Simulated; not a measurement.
# Meshes and cutoff for the phonons of NaCl (Pm-3m), part 4 of 4

Wanted: convergence of the phonons of NaCl (Pm-3m) against cost.

DFT PBEsol, scalar-relativistic, plane waves, PAW; PAW set soft_1.

So far. Step 11 (Another k mesh, q mesh 2×2×2): The highest optical mode at the zone centre (no LO-TO term) is 97.8 cm⁻¹, +0.0 cm⁻¹ against the base run. Step 12 (Another k mesh, k-mesh 12×12×12, q mesh 2×2×2): The highest optical mode at the zone centre (no LO-TO term) is 97.8 cm⁻¹, +0.0 cm⁻¹ against the base run. The relaxed cell has a = 3.447 Å (conventional setting).

### Step 16. Another cutoff, cutoff 290 eV, q mesh 2×2×2

The cutoff is set to 290 eV on a small fixed q mesh.

input.yaml

```yaml
crystal:
  lattice:
    - [3.4472981023, 0.0, 0.0]
    - [0.0, 3.4472981023, 0.0]
    - [0.0, 0.0, 3.4472981023]
  atoms:
    - { symbol: Na, position: [0.0, 0.0, 0.0] }
    - { symbol: Cl, position: [0.5, 0.5, 0.5] }
kpoints:
  mp_grid: { grid: [8, 8, 8] }
hamiltonian:
  xc: pbesol
  pseudopotentials: { kind: paw, paw: { folder: soft_1 }, xc_functional: pbe }
scf:
  occupations: { method: fixed }
output:
  eigenvalues: true
phonons:
  method: dfpt
  qmesh: [2, 2, 2]
  temperatures: { t_max: 1000, t_step: 50 }
  qpath:
    path:
      - [[0.0, 0.0, 0.0], [0.0, 0.5, 0.0], [0.5, 0.5, 0.0], [0.0, 0.0, 0.0], [0.5, 0.5, 0.5], [0.0, 0.5, 0.0]]
      - [[0.5, 0.5, 0.5], [0.5, 0.5, 0.0]]
    npoints: 10
basis:
  ecutwfc: 290
```

Command:

```
> dft run input.yaml --threads 4 --pin off --max-ram 10240MiB --backend cpu --events-out ev --progress --plain --runs-dir out
```

Numbers of over 12 decimals in the logs are rounded to 6 here.

What it wrote:

```text
[...]
Crystal: 2 atoms, lattice volume = 40.967 Å³
Basis set: ecut = 290 eV, 461 PW (Γ), exchange–correlation on 40×40×40 points (8 copies of the dense FFT grid, shifted against one another)
Bands: 12, of which v1, the nominal top of the filled ones, is band 8 counted from 1 (7 counted from 0)
Symmetry: 48 space group operations
k-points: 35 of 512
[...]
SCF iter   1: F=—  HF=-2540.944636 eV  |F-HF|=—  |Δ(HF+E_count)|=         —  Δρ=7.48e-2  dr2=2.00e0  ethr=3.10e-3  ⟨swp⟩=4.0  Hψ=2385  notcnv=0  defer=47
[...]
SCF iter   8: F=-2539.986439 eV  HF=-2539.986439 eV  |F-HF|=2.27e-12  |Δ(HF+E_count)|=  7.69e-10  Δρ=6.88e-8  dr2=1.66e-12  ethr=1.00e-12  ⟨swp⟩=8.4  Hψ=2775  notcnv=0
SCF 1 converged in 8 iterations: F = -2539.986439 eV  dr2 = 1.66e-12
[...]
k-points: 75 of 512 (irreducible under 8 space group operations, time reversal used)
[...]
SCF iter   5: F=-2539.986439 eV  HF=-2539.986439 eV  |F-HF|=4.41e-11  |Δ(HF+E_count)|=  1.09e-11  Δρ=5.05e-7  dr2=8.04e-11  ethr=1.00e-12  ⟨swp⟩=5.1  Hψ=3315  notcnv=0
SCF 2 converged in 5 iterations: F = -2539.986439 eV  dr2 = 8.04e-11
[...]
SCF converged after 8 iterations
Free energy (F): -2539.986439 eV
[...]
Internal energy: -2539.986439 eV  (E = F + TS)
E sigma→0 (E₀):  -2539.986439 eV
Fermi energy:    2.650403 eV
[...]
--- Band table (eV; the first three rows and the last of 35) ---
  k-point 0: bands = [... 4 lower, -10.8894, 2.1096, 2.1096, 2.1096, 6.6474, 10.9512, 10.9512, 18.3660]
  k-point 1: bands = [... 4 lower, -10.8332, 1.5678, 2.1453, 2.1453, 7.1159, 11.1258, 11.3392, 16.9902]
  k-point 2: bands = [... 4 lower, -10.6921, 0.5516, 2.2339, 2.2339, 8.0311, 11.6343, 11.9956, 15.6484]
  k-point 34: bands = [... 4 lower, -9.8618, 0.6211, 0.6211, 0.6211, 9.5805, 9.5805, 9.5805, 14.7070]
[...]
ASR residual: 1.076e-4 → 0.000e0 eV/Å²; symmetrization residual: 1.938e-7 eV/Å²
  ASR residual per site (eV/Å²): 5.33e-5 1.08e-4
  Γ frequencies (cm⁻¹): 0.00 0.00 0.00 97.88 97.88 97.88
[...]
ε∞ (high-frequency dielectric tensor):
        2.785077    -0.000000    -0.000000
       -0.000000     2.785077     0.000000
        0.000000     0.000000     2.785077
[...]
Born effective charges Z* (e; rows j = field, columns β = displacement):
    site 0:
         1.17818   -0.00000   -0.00000
        -0.00000    1.17818    0.00000
        -0.00000    0.00000    1.17818
    site 1:
        -1.17818    0.00000    0.00000
         0.00000   -1.17818    0.00000
         0.00000    0.00000   -1.17818
  Z* charge neutrality: 1.344e-5 e pre-enforcement
[...]
optical modes at Γ without the LO–TO term, one row a degenerate level:
      ω (cm⁻¹)  modes    IR ((D/Å)²/amu)
         97.88      3             6.8891
  optical modes at Γ + LO–TO along q̂ = [1.0000, 0.0000, 0.0000]:
      ω (cm⁻¹)  modes    IR ((D/Å)²/amu)
         97.88      2             4.5927
        229.15      1             2.2964
  optical modes at Γ + LO–TO along q̂ = [0.0000, 1.0000, 0.0000]:
      ω (cm⁻¹)  modes    IR ((D/Å)²/amu)
         97.88      2             4.5927
        229.15      1             2.2964
  optical modes at Γ + LO–TO along q̂ = [0.0000, 0.0000, 1.0000]:
      ω (cm⁻¹)  modes    IR ((D/Å)²/amu)
         97.88      2             4.5927
        229.15      1             2.2964
--- Phonons (arbitrary-q DFPT): 4 irreducible q on the 2×2×2 mesh ---
[...]
interpolated dispersion: 63 rows × 6 modes
[...]
```

It took 7.3 s on 4 threads of Arm Neoverse V2, shared host; peak memory 0.53 GiB.

The run finished; it serves as a test, and its numbers are not taken as the result.

### Step 17. Another cutoff, cutoff 360 eV, q mesh 2×2×2

The cutoff is set to 360 eV on a small fixed q mesh.

input.yaml: that of step 16 with these lines changed.

```diff
@@ -27,2 +27,2 @@
 basis:
-  ecutwfc: 290
+  ecutwfc: 360
```

What it wrote:

```text
[...]
Crystal: 2 atoms, lattice volume = 40.967 Å³
Basis set: ecut = 360 eV, 619 PW (Γ), exchange–correlation on 48×48×48 points (8 copies of the dense FFT grid, shifted against one another)
Bands: 12, of which v1, the nominal top of the filled ones, is band 8 counted from 1 (7 counted from 0)
Symmetry: 48 space group operations
k-points: 35 of 512
[...]
optical modes at Γ + LO–TO along q̂ = [0.0000, 1.0000, 0.0000]:
      ω (cm⁻¹)  modes    IR ((D/Å)²/amu)
         97.82      2             4.5974
        229.16      1             2.2987
  optical modes at Γ + LO–TO along q̂ = [0.0000, 0.0000, 1.0000]:
      ω (cm⁻¹)  modes    IR ((D/Å)²/amu)
         97.82      2             4.5974
        229.16      1             2.2987
--- Phonons (arbitrary-q DFPT): 4 irreducible q on the 2×2×2 mesh ---
[...]
interpolated dispersion: 63 rows × 6 modes
[...]
[key lines of the parts left out:]
SCF converged after 8 iterations
Free energy (F): -2540.017733 eV
Fermi energy:    2.651577 eV
```

Elapsed: 10 s, on 4 threads; peak memory 0.55 GiB.

The highest optical mode at the zone centre (no LO-TO term) is 97.8 cm⁻¹, +0.0 cm⁻¹ against the base run.

### Step 18. Another cutoff, cutoff 550 eV, q mesh 2×2×2

The cutoff is set to 550 eV on a small fixed q mesh.

input.yaml: that of step 17 with these lines changed.

```diff
@@ -27,2 +27,2 @@
 basis:
-  ecutwfc: 360
+  ecutwfc: 550
```

What it wrote:

```text
[...]
Crystal: 2 atoms, lattice volume = 40.967 Å³
Basis set: ecut = 550 eV, 1213 PW (Γ), exchange–correlation on 54×54×54 points (8 copies of the dense FFT grid, shifted against one another)
Bands: 12, of which v1, the nominal top of the filled ones, is band 8 counted from 1 (7 counted from 0)
Symmetry: 48 space group operations
k-points: 35 of 512
[...]
optical modes at Γ + LO–TO along q̂ = [0.0000, 1.0000, 0.0000]:
      ω (cm⁻¹)  modes    IR ((D/Å)²/amu)
         97.73      2             4.5982
        229.13      1             2.2991
  optical modes at Γ + LO–TO along q̂ = [0.0000, 0.0000, 1.0000]:
      ω (cm⁻¹)  modes    IR ((D/Å)²/amu)
         97.73      2             4.5982
        229.13      1             2.2991
--- Phonons (arbitrary-q DFPT): 4 irreducible q on the 2×2×2 mesh ---
[...]
interpolated dispersion: 63 rows × 6 modes
[...]
[key lines of the parts left out:]
SCF converged after 8 iterations
Free energy (F): -2540.018403 eV
Fermi energy:    2.651662 eV
```

Elapsed: 20 s, on 4 threads; peak memory 0.63 GiB.

The highest optical mode at the zone centre (no LO-TO term) is 97.7 cm⁻¹, -0.0 cm⁻¹ against the base run.

### Step 19. What came out

```json
{
  "highest optical mode at the zone centre (no LO-TO term), k-mesh 2×2×2": "74.9 cm⁻¹",
  "highest optical mode at the zone centre (no LO-TO term), k-mesh 4×4×4": "97.1 cm⁻¹",
  "highest optical mode at the zone centre (no LO-TO term), k-mesh 6×6×6": "97.7 cm⁻¹",
  "highest optical mode at the zone centre (no LO-TO term), k-mesh 8×8×8": "97.8 cm⁻¹",
  "highest optical mode at the zone centre (no LO-TO term), k-mesh 12×12×12": "97.8 cm⁻¹",
  "highest optical mode at the zone centre (no LO-TO term), cutoff 170 eV": "123 cm⁻¹",
  "highest optical mode at the zone centre (no LO-TO term), cutoff 230 eV": "97.4 cm⁻¹",
  "highest optical mode at the zone centre (no LO-TO term), cutoff 290 eV": "97.9 cm⁻¹",
  "highest optical mode at the zone centre (no LO-TO term), cutoff 360 eV": "97.8 cm⁻¹",
  "highest optical mode at the zone centre (no LO-TO term), cutoff 550 eV": "97.7 cm⁻¹"
}
```

What this shows: The base run has imaginary modes (down to 73i cm⁻¹), and the series also tests whether they stay. Over the whole q mesh series, coarse runs included, the lowest frequency on the path runs from -73.5 to -72.2 cm⁻¹; from 4×4×4 on it stays within 0.1 cm⁻¹ of the finest run (6×6×6), against a tolerance of 1.0. The k mesh changes along this series too, so part of the change is its. Over the whole k mesh series, coarse runs included, the lowest mode on the q mesh (acoustic modes at Γ apart) runs from -188.6 to -73.5 cm⁻¹; from 6×6×6 on all solved modes stay within 0.6 cm⁻¹ of the finest run (12×12×12), against a tolerance of 2.2. Over the whole cutoff series, coarse runs included, the lowest mode on the q mesh (acoustic modes at Γ apart) runs from -75.1 to -49.4 cm⁻¹; from 290 eV on all solved modes stay within 0.6 cm⁻¹ of the finest run (550 eV), against a tolerance of 2.2. All runs share the cell relaxed at the base settings, which is not exactly at rest under another k mesh or cutoff. The PAW files were made for PBE and serve the other functionals too. These are harmonic frequencies at zero temperature: anharmonic shifts, linewidths and thermal expansion are left out.

[Logs are printed without paths, hosts, clocks, repeated set-up lines and the standing remarks that a program may print on its own settings, such as how far it seeks lower states.]

[Hosts, paths, dates, database ids (printed as entryN), source tags and the programs' standing remarks are cut or masked in the printed files.]
